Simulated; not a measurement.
# O_i (6-fold void) in Li3VO4 (Pmn2_1), charge 0, part 2 of 2

How does the lattice of Li3VO4 (Pmn2_1) respond to O_i (6-fold void) at charge 0, and which states lie at the filling edge? The model is a cell of 64 host atoms with 1 O put in.

Plane-wave PAW DFT, PBEsol; relaxation and single points of a defect supercell.

So far: The structure; Geometry, PBEsol.

### Step 2. Geometry, PBEsol (continued)

Level of this step: plane-wave PAW DFT, PBEsol; relaxation of all atoms of a defect supercell.

Relaxation path:

```csv
step,energy less that of the first step (eV),largest force component (eV/Å)
1,0.0000,4.0017
2,-1.7475,2.1613
3,-2.8352,1.9770
4,-3.7537,1.6269
5,-3.8516,3.6421
6,-4.4047,0.6220
7,-4.5980,0.7109
8,-4.7250,0.5167
9,-4.7763,0.6490
10,-4.8428,0.3503
11,-4.8619,0.3791
12,-4.8797,0.1561
13,-4.9201,0.4687
14,-4.9049,0.8523
15,-4.9563,0.1945
16,-4.9614,0.0493
17,-4.9621,0.0076
```

Relaxation step 14 was tried and not accepted.

The atoms that moved most (Å, from the sites as typed, ahead of the random displacement, the mean shift of all atoms taken out):

```csv
atom,dx,dy,dz,length
O65,0.850,-0.314,-0.873,1.258
O33,0.248,-0.565,0.177,0.642
Li1,-0.032,0.289,-0.094,0.306
Li17,0.194,-0.098,-0.088,0.235
O42,-0.164,-0.089,-0.007,0.187
O59,-0.120,-0.027,0.016,0.124
O57,-0.076,0.093,0.011,0.120
V25,-0.097,-0.011,0.045,0.107
```

The largest force component ends at 0.0076 eV/Å, within the tolerance of 0.02 eV/Å. The energy fell by 4.96 eV, counted from the randomly displaced start.

Neighbours of O65 at the end:

```csv
atom,distance (Å)
O33,1.463
Li1,1.848
V25,1.888
Li5,2.084
O42,2.547
O57,2.596
Li14,2.781
O47,2.820
Li23,2.876
```

Among the atoms that came to bonding distance: O33–O65 1.46 Å (from 2.02).

### Step 3. Levels and charges at this geometry

Defect states can disperse in a cell of this size, so the energy is taken again at a 2×2×2 shifted mesh, on the relaxed structure. This run also reports how far each state near the gap is spread.

The sampling is now a 2×2×2 shifted mesh.

File q0.point/input.yaml:

```yaml
crystal:
  checkpoint: "../q0.relax.run"
  host: checkpoint
basis:
  ecutwfc: 420
  xc_grid: 2
hamiltonian:
  xc: pbesol
kpoints:
  mp_grid: { grid: [2, 2, 2], shift: [0.5, 0.5, 0.5] }
scf:
  occupations: { method: fermi_dirac, width: 0.01 }
  max_iter: 60
output:
  forces: true
  eigenvalues: true
  charged_corrections:
    epsilon: [3.25, 3.13, 3.33]
    static_epsilon: [6.65, 6.29, 7.7]
    defect_position: [0.414178, 0.165194, 0.248984]
  eigenstates: { localisation: true }
  populations: true
  band_densities: [{ bands: [v1, v1] }, { bands: [c1, c1] }]
  write_density: true
  write_potential: true
  volumetric_format: npy
  elf: true
checkpoint:
  read: "../q0.relax.run"
  write: "../q0.point.run"
  compress: false
  write_wavefunctions: false
  write_every: 100000
```

Started as:

```
$ dft run input.yaml --threads 4 --pin off --max-ram 7536MiB --backend cpu --events-out ev --progress --plain --runs-dir out
```

Numbers of over 12 decimals in the logs are rounded to 6 here.

What it wrote:

```text
[...]
crystal.checkpoint: the structure is that of <dir>, a `relax` run, at its step 17: its result, under pbesol at a charge of 0 e; 65 atoms read, 0 with a starting moment; crystal.structure_sha256 for this input is
[...]
Crystal: 65 atoms, lattice volume = 670.475 Å³
Basis set: ecut = 420 eV, 13091 PW (Γ), exchange–correlation on 144×144×144 points (8 copies of the dense FFT grid, shifted against one another)
Bands: 252, of which v1, the nominal top of the filled ones, is band 187 counted from 1 (186 counted from 0)
Symmetry: 1 space group operations
[...]
k-points: 4 of 8 (time reversal used)
[...]
Stability of the state it starts from, as read at its close in the unpolarized treatment: not read negative (Ritz values of 1 − χ₀K, real part plus size of imaginary part, from 1.1 to 1.2, by its mixing steps under no symmetry)
[...]
iter 1 solved again at ethr=2.14e-7 eV; its pass at ethr=3.10e-3 eV (dr2=7.99e-4 eV) is discarded
[...]
SCF iter   6: F=-46530.352364 eV  HF=-46530.352364 eV  |F-HF|=1.36e-8  |Δ(HF+E_count)|=   9.78e-8  Δρ=3.58e-6  dr2=9.01e-8  ethr=2.67e-11  ⟨swp⟩=6.0  Hψ=4408  notcnv=0
SCF 1 converged in 6 iterations: F = -46530.352364 eV  dr2 = 9.01e-8
[...]
SCF converged after 6 iterations
Free energy (F): -46530.352364 eV
[...]
Internal energy: -46530.352364 eV  (E = F + TS)
E sigma→0 (E₀):  -46530.352364 eV
Fermi energy:    5.526355 eV
[...]
--- Forces (eV/Å), atoms counted from 1 ---
  atom   1  Li     0.01210032     0.00614353    -0.00212535
  atom   2  Li     0.00175271     0.00034889    -0.00010644
  [... 2 atoms left out ...]
  atom   5  Li     0.00064989    -0.00256460     0.00189698
  [... 3 atoms left out ...]
  atom   9  Li     0.00064624    -0.00226167     0.00213901
  [... 4 atoms left out ...]
  atom  14  Li    -0.00709303     0.00081700    -0.00061476
  [... 8 atoms left out ...]
  atom  23  Li    -0.00076532     0.00309577     0.00150052
  [... 1 atom left out ...]
  atom  25  V      0.00073216    -0.00658216    -0.03115182
  [... 11 atoms left out ...]
  atom  37  O     -0.00768594    -0.00211186     0.02077010
  [... 4 atoms left out ...]
  atom  42  O     -0.00275241     0.00562620     0.00217250
  [... 8 atoms left out ...]
  atom  51  O      0.00388429    -0.00258796     0.00388370
  [... 5 atoms left out ...]
  atom  57  O     -0.00245822    -0.00491274     0.00531351
  [... 7 atoms left out ...]
  atom  65  O     -0.00081885     0.00381255    -0.00082651
  max |Σ_I F_I| component: 3.51e-5 eV/Å
--- Band table (eV) ---
[...]
[... further k-points left out ...]
--- Löwdin populations: 65 sites ---
  site symbol       q [e]
     0     Li      2.2587
     1     Li      2.2612
  [... 2 atoms left out ...]
     4     Li      2.2591
  [... 3 atoms left out ...]
     8     Li      2.2629
  [... 4 atoms left out ...]
    13     Li      2.2588
  [... 8 atoms left out ...]
    22     Li      2.2612
  [... 1 atom left out ...]
    24      V     11.6694
  [... 11 atoms left out ...]
    36      O      6.8060
  [... 4 atoms left out ...]
    41      O      6.8111
  [... 8 atoms left out ...]
    50      O      6.8146
  [... 5 atoms left out ...]
    56      O      6.7973
  [... 7 atoms left out ...]
    64      O      6.4411
  spilling = 0.006014 (of n_electrons = 374.000000)
--- Band densities, each state counted as filled ---
  window                                       electrons  max residual (eV)  cut levels
  bands: [v1, v1]                               2.000000             2.4e-9           0
  bands: [c1, c1]                               2.000000             1.7e-4           0
```

Elapsed: 37 s, on 4 threads of Arm Neoverse V2, shared host; peak memory 3.3 GiB.

In the SCF lines HF is the Harris–Foulkes energy and dr2 the Hartree energy of the density residual, in eV; the loop may stop once dr2 is under the threshold and the program's other checks hold. Hψ counts applications of the Hamiltonian.

Under PBEsol at a 2×2×2 shifted mesh the largest force component on this structure is 0.04 eV/Å.

States next to the filling edge at the first k-point, on the run's own zero (eigenstates.tsv). The participation number counts the atoms that a state is spread over, of 65; bands count from 0.

```csv
spin,band,energy (eV),occupation,participation,largest share on,share
both,181,3.069,2.00,28.5,O39,0.06
both,182,3.080,2.00,24.0,O35,0.10
both,183,3.098,2.00,23.5,O45,0.09
both,184,3.103,2.00,17.9,O50,0.12
both,185,3.560,2.00,6.6,O42,0.20
both,186,4.067,2.00,3.2,O65,0.40
both,187,6.994,0.00,2.1,V25,0.68
both,188,7.339,0.00,10.9,V31,0.21
both,189,7.344,0.00,10.6,V29,0.19
both,190,7.354,0.00,11.2,V28,0.17
both,191,7.358,0.00,7.5,V26,0.27
```

Under PBEsol at the first k-point of a 2×2×2 shifted mesh, the highest filled state is spread over 3 of 65 atoms, and the lowest empty one, 2.93 eV above it, is spread over 2 of 65 atoms.

Löwdin populations of the atoms near the centre, and their excess over far atoms of the same element, which can also hold differences between inequivalent host sites (the log counts sites from 0):

```csv
atom,distance from the centre (Å),electrons,excess
O65,1.26,6.441,-0.375
Li23,2.01,2.261,0.001
Li9,2.05,2.263,0.003
Li5,2.07,2.259,-0.001
O42,2.19,6.811,-0.005
O57,2.36,6.797,-0.018
Li14,2.37,2.259,-0.002
V25,2.39,11.669,-0.010
```

Smooth density of the highest filled band in the ac plane at fractional y = 0.165, through the centre, with atoms of Li and O within 0.45 Å of it.

Ten steps, logarithmic in the rise over the least value, from '_' (0.0 Å⁻³) to '@' (1.3 Å⁻³), each cell a mean:
```
______________________________________________________
______________________________________________________
______________________________________________________
______________________________________________________
______________________________________________________
______________________________________________________
______________________________________________________
______________________________________________________
______________________________________________________
______________________________________________________
______________________________________________________
______________________________________________________
______________________________________________________
________________..::..________________________________
______________::====::________________________________
____..::::....++##++::..______________________________
__..--++**==::++%%%%++::..____________________________
__::++%%@@**..**@@@@++::..____________________________
..--++####==..++##++--..______________________________
__..::--++==..::--::..________________________________
______::--::__________________________________________
______....____________________________________________
______________________________________________________
______________________________________________________
```
Columns run along a (9.6 Å), rows up along c (9.6 Å). Atoms in or near the plane, at fractional coordinates: Li at (0.36, 0.48), Li at (0.85, 0.96), Li at (0.42, 0.04), Li at (0.92, 0.54), O at (0.18, 0.24), O at (0.72, 0.77), O at (0.15, 0.70), O at (0.65, 0.20), O at (0.30, 0.29).

Smooth density of the lowest empty band in the ac plane at fractional y = 0.165, through the centre, with atoms of Li and O within 0.45 Å of it.

Ten steps, logarithmic in the rise over the least value, from '0' (0.00 × 1e-2 Å⁻³) to '9' (3.51 × 1e-2 Å⁻³), each cell a mean:
```
763232211100000000000134357
641332211000000000000121356
312332110000000000000001344
012210000000000000001101221
001000000000000000013100100
000243000000000001222000000
001452000000000001100000000
000331000000000000000000000
001321000000000000000000000
001110000000000000000000000
000000000001000000000000000
000000110000000000000000000
000011122210000000000000000
001112334420000000000000000
001234456520110000000000000
012355688543211100000000000
024677789974321100000000000
125897459964221100000000000
125884135432211001000000000
012335653001110023100000000
001468864100000011000000000
112577643100100000000000001
431355322100100000000000023
663132211100000000000012145
```
Columns run along a (9.6 Å), rows up along c (9.6 Å). Atoms in or near the plane, at fractional coordinates: Li at (0.36, 0.48), Li at (0.85, 0.96), Li at (0.42, 0.04), Li at (0.92, 0.54), O at (0.18, 0.24), O at (0.72, 0.77), O at (0.15, 0.70), O at (0.65, 0.20), O at (0.30, 0.29).

Electrostatic potential energy in the ac plane at fractional y = 0.165, through the centre, with atoms of Li and O within 0.45 Å of it. With pseudopotentials it is smooth inside the atoms' cores, unlike the true potential.

Ten even steps from '0' (-32 eV) to '9' (9 eV), each cell a mean:
```
999999999988899999999842379
999889999999999999999854689
998789999999999999999988999
998899999999998899964799999
999999999999987899400499999
999634899999988897000699999
996000789999999997225999999
993003899999999999889999999
896358999999999999999999987
699999999998999999999999744
799999999866899999999998523
899999998634799999999998646
999999998546899999999999889
999999999879999988999999999
999999998889999877899999999
889999962169999888999999999
889987610059999999999999998
899511300399999984369999998
997100656999999820048899999
997226899999999700179999999
999888899999889844799999999
999999999986458999999999999
999999999973258999999998789
999999999974579999999974469
```
Columns run along a (9.6 Å; values clipped at the 3rd and 97th percentile), rows up along c (9.6 Å). Atoms in or near the plane, at fractional coordinates: Li at (0.36, 0.48), Li at (0.85, 0.96), Li at (0.42, 0.04), Li at (0.92, 0.54), O at (0.18, 0.24), O at (0.72, 0.77), O at (0.15, 0.70), O at (0.65, 0.20), O at (0.30, 0.29).

### Step 4. One more run at this charge

The first relaxation is repeated from another random start, with a change in its input.

File q0.try0/input.yaml:

```yaml
crystal:
  lattice:
    - [-6.28601216, 5.41796067, 4.92165736]
    - [6.28601216, -5.41796067, 4.92165736]
    - [6.28601216, 5.41796067, -4.92165736]
  atoms:
    - { symbol: Li, position: [0.33914451, 0.12883353, 0.45779915] }
    - { symbol: Li, position: [0.33914451, 0.62883353, 0.95779915] }
[... 2 atom lines left out ...]
    - { symbol: Li, position: [0.42103438, 0.38134536, 0.29220085] }
[... 3 atom lines left out ...]
    - { symbol: Li, position: [0.42103438, 0.12883353, 0.03968902] }
[... 4 atom lines left out ...]
    - { symbol: Li, position: [0.33914451, 0.88134536, 0.21031098] }
[... 8 atom lines left out ...]
    - { symbol: Li, position: [0.67205696, 0.25533765, 0.41671931] }
[... 1 atom line left out ...]
    - { symbol: V, position: [0.08546854, 0.00052658, 0.08494196] }
[... 7 atom lines left out ...]
    - { symbol: O, position: [0.21519257, 0.1676592, 0.27234663] }
[... 3 atom lines left out ...]
    - { symbol: O, position: [0.41314872, 0.32682811, 0.08632061] }
[... 4 atom lines left out ...]
    - { symbol: O, position: [0.21519257, 0.94284594, 0.04753337] }
[... 4 atom lines left out ...]
    - { symbol: O, position: [0.64531257, 0.44284594, 0.47765337] }
[... 9 atom lines left out ...]
    - { symbol: O, position: [0.48901763, 0.05452162, 0.43449601] }
[... 7 atom lines left out ...]
    - { symbol: O, position: [0.414178, 0.165194, 0.248984] }
  host:
    repeats: [1, 1, 1]
    atoms:
      - { symbol: Li, position: [0.33914451, 0.12883353, 0.45779915] }
      - { symbol: Li, position: [0.33914451, 0.62883353, 0.95779915] }
      # ... 62 more atoms of the perfect host
basis:
  ecutwfc: 420
  xc_grid: 2
hamiltonian:
  xc: pbesol
kpoints:
  mp_grid: { grid: [1, 1, 1], shift: [0.25, 0.25, 0.25] }
scf:
  occupations: { method: gaussian, width: 0.2 }
  max_iter: 60
output:
  forces: true
  charged_corrections:
    epsilon: [3.25, 3.13, 3.33]
    static_epsilon: [6.65, 6.29, 7.7]
    defect_position: [0.414178, 0.165194, 0.248984]
relax:
  f_tol: 0.02
  max_steps: 40
  random_displacement: { amplitude: 0.05, seed: 4622 }
```

What it wrote:

```text
[...]
Crystal: 65 atoms, lattice volume = 670.475 Å³
Basis set: ecut = 420 eV, 13091 PW (Γ), exchange–correlation on 144×144×144 points (8 copies of the dense FFT grid, shifted against one another)
Bands: 252, of which v1, the nominal top of the filled ones, is band 187 counted from 1 (186 counted from 0)
Symmetry: 1 space group operations
k-points: 1
[...]
SCF iter   1: F=—  HF=-46526.305916 eV  |F-HF|=—  |Δ(HF+E_count)|=         —  Δρ=1.37e-2  dr2=1.10e0  ethr=1.77e-3  ⟨swp⟩=5.0  Hψ=867  notcnv=0  defer=16
[...]
SCF iter  23: F=-46526.046840 eV  HF=-46526.046844 eV  |F-HF|=3.58e-6  |Δ(HF+E_count)|=   8.60e-7  Δρ=3.86e-5  dr2=9.29e-6  ethr=2.67e-9  ⟨swp⟩=2.0  Hψ=605  notcnv=0
SCF 1 converged in 23 iterations: F = -46526.046840 eV  dr2 = 9.29e-6
[...]
relax step   1: F+E_penalty+E_count = -46526.04684047 eV  Δ(F+E_penalty+E_count) = +0.000e0 eV  max|allowed force component| = 2.608e0 eV/Å  Δτ_max = 0.0000 Å  (23 SCF iters, dr2 threshold 1.00e-5 eV, accepted)
[...]
relax step   2: F+E_penalty+E_count = -46527.40472887 eV  Δ(F+E_penalty+E_count) = -1.358e0 eV  max|allowed force component| = 1.421e0 eV/Å  Δτ_max = 0.1244 Å  (22 SCF iters, dr2 threshold 1.00e-4 eV, accepted)
[...]
relax step   5: F+E_penalty+E_count = -46528.91718400 eV  Δ(F+E_penalty+E_count) = -3.795e-1 eV  max|allowed force component| = 2.497e0 eV/Å  Δτ_max = 0.1974 Å  (9 SCF iters, dr2 threshold 1.00e-4 eV, accepted)
[...]
[... 2 atoms left out ...]
  atom   5  Li    -0.00029934    -0.00021496     0.00049429
  [... 3 atoms left out ...]
  atom   9  Li     0.00075624     0.00041926     0.00226720
  [... 4 atoms left out ...]
  atom  14  Li     0.00001212     0.00347628     0.00063324
  [... 8 atoms left out ...]
  atom  23  Li    -0.00070470     0.00055137    -0.00059052
  [... 9 atoms left out ...]
  atom  33  O     -0.00367282    -0.00135357    -0.00030449
  [... 3 atoms left out ...]
  atom  37  O      0.00028628    -0.00012488    -0.00061074
  [... 4 atoms left out ...]
  atom  42  O     -0.00109167     0.00123053     0.00036093
  [... 14 atoms left out ...]
  atom  57  O     -0.00021204    -0.00048402     0.00006754
[...]
atom  65  O     -0.00304625     0.00026953    -0.00105749
  max |Σ_I F_I| component: 7.83e-5 eV/Å
--- Band table (eV) ---
[...]
--- Relaxed structure (20 steps of the walk, 18 accepted, 0 SCFs on fresh bases) ---
  F+E_penalty+E_count = -46530.42030368 eV   max|allowed force component| = 9.606e-3 eV/Å
  atoms:
    - { symbol: Li, position: [0.340081, 0.131806, 0.457658] }
    - { symbol: Li, position: [0.342418, 0.637063, 0.963118] }
[...]
- { symbol: Li, position: [0.416932, 0.380258, 0.291756] }
[...]
- { symbol: Li, position: [0.458129, 0.164560, 0.043913] }
[...]
- { symbol: Li, position: [0.342734, 0.881316, 0.220840] }
[...]
- { symbol: Li, position: [0.672995, 0.256054, 0.417629] }
[...]
- { symbol: O, position: [0.205880, 0.169311, 0.276146] }
    [... 3 atoms left out ...]
    - { symbol: O, position: [0.419118, 0.340675, 0.089410] }
    [... 4 atoms left out ...]
    - { symbol: O, position: [0.140117, 0.852867, 0.008780] }
    [... 14 atoms left out ...]
    - { symbol: O, position: [0.494605, 0.058577, 0.443984] }
    [... 7 atoms left out ...]
    - { symbol: O, position: [0.301176, 0.029022, 0.117926] }
[key lines of the parts left out:]
SCF converged after 6 iterations
Free energy (F): -46530.420304 eV
Fermi energy:    5.526332 eV
```

It took 2.7 min on 4 threads; peak memory 1.3 GiB; 10 min of CPU time.

The run converged with other settings, drawn as a test and not checked for convergence; the results below rest on the first set.

What was changed: wide smearing.

Its energy stands 0.017 eV below that of the sound run.

From the caveats of place-levels on the PBEsol run of this state at a 2×2×2 shifted mesh, each cut to its opening words:

- charge 0: its displacements don't fall off away from the defect: farther atoms stand 0.036 Å off the host's places

### Step 5. Summary of results

| Item | Value |
| --- | --- |
| charge | 0 |
| total moment | none, the run has no spin polarisation |
| energy gained in the first finished relaxation of this state as set up | 4.96 eV, from the start as set up |
| largest displacement from the places given at the start | 1.26 Å |
| neighbours of O65 | O 1.46, Li 1.85, V 1.89, Li 2.08, O 2.55, O 2.60 Å |
| highest filled state at the first k-point | spread over 3 of 65 atoms |
| lowest empty state at the first k-point | 2.93 eV above it, spread over 2 of 65 atoms |

At charge 0 the cell relaxes by 4.96 eV from its start (a figure that depends in part on that start) in its first finished relaxation; after the last one (PBEsol) atoms stand up to 1.26 Å from the places given at the start; at the first k-point the highest filled state is spread over 3 of 65 atoms and the lowest empty one lies 2.93 eV above it. place-levels (PBEsol) holds charge 0 at 0 μB (lowest) and 2 μB (1.82 eV over the lowest), and puts (+1/0) at 0.42 eV and (0/−1) at 3.01 eV (no change of the lowest state) above the valence top, with a gap of 4.05 eV. The energy fell by 4.962 eV from the randomly displaced start; against the sites as typed, O65 ends farthest off, by 1.26 Å, once the mean shift is taken out. O65 ends 1.26 Å from where it was put, so the defect's name tells the start alone. Keep in mind: PBEsol makes the gap too small and tends to spread out bound carriers.

[Logs are printed without paths, hosts, clocks, repeated set-up lines and the standing remarks that a program may print on its own settings, such as how far it seeks lower states.]

[Hosts, paths, dates, database ids (printed as entryN), source tags and the programs' standing remarks are cut or masked in the printed files.]

[A defect's name tells the site on which it was built; relaxed atoms can leave that site.]

[For some hosts the program warned that the k-mesh of the response run may be too coarse for force constants and the static dielectric constant; such warnings are not shown here.]
